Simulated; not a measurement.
Computed results, one entry a study.

## Relaxing K2LiAlF6(110) slab with NH3 (100 atoms)

The cell holds 100 atoms: 16 K, 8 Li, 8 Al, 48 F, 5 N and 15 H. Cell: a = 7.842 Å, b = 11.090 Å, c = 28.281 Å, α = 90.0°, β = 90.0°, γ = 90.0°. It derives from K2LiAlF6 (Fm-3m, COD entry). Fm-3m (COD entry) K2LiAlF6 (cell 7.842, 7.842, 7.842, 90, 90, 90), (110) slab of 2 repeat layers, 1 x 1 surface cells, 16 A of vacuum; atoms within 3.33 A of the bottom held; 5 NH3 on top sites; displaced by a Gaussian of 0.03 A; then relaxed. Regions: slab, 80 atoms (16 K, 8 Li, 8 Al and 48 F); NH3 adsorbates, 20 atoms (5 N and 15 H). Vacuum lies along c.

| Item | Value |
| --- | --- |
| method | Kohn-Sham DFT, PBE+D3(BJ), PAW (set soft_2), plane waves |
| program | unnamed code |
| settings of one run | cutoff 420 eV, 2×1×1 k-mesh, Fermi-Dirac occupations, smearing width 0.05 eV, threads 4, repeats 1×1×1 |
| cost | 3 runs, 11 min in all on 4 threads of Arm Neoverse V2, shared host (the runs of this entry) |
| notes | The program’s warnings: slots ram shed and xc potential rough in thin density. |
| energy change in the relaxation | -66.32 meV/atom |
| r.m.s. displacement | 0.356 Å |
| largest displacement | 1.615 Å |
| free energy per atom | -716.3577 eV/atom |
| r.m.s. force component | 0.4352 eV/Å |
| spacing of highest filled and lowest empty level | 3.5 eV |
| wall time of the 3 DFT runs | 11 min |

Relaxation lowers the energy by 66.3 meV/atom and moves atoms by 0.36 Å r.m.s.; the r.m.s. force component goes from 0.99 to 0.44 eV/Å, held atoms included. By the final cutoffs no bond was broken or made. First to last step the energy falls by 6.632 eV; the largest move, 1.62 Å, is that of H84.

[Hosts, paths, dates, database ids (printed as entryN), source tags and the programs' standing remarks are cut or masked in the printed files.]
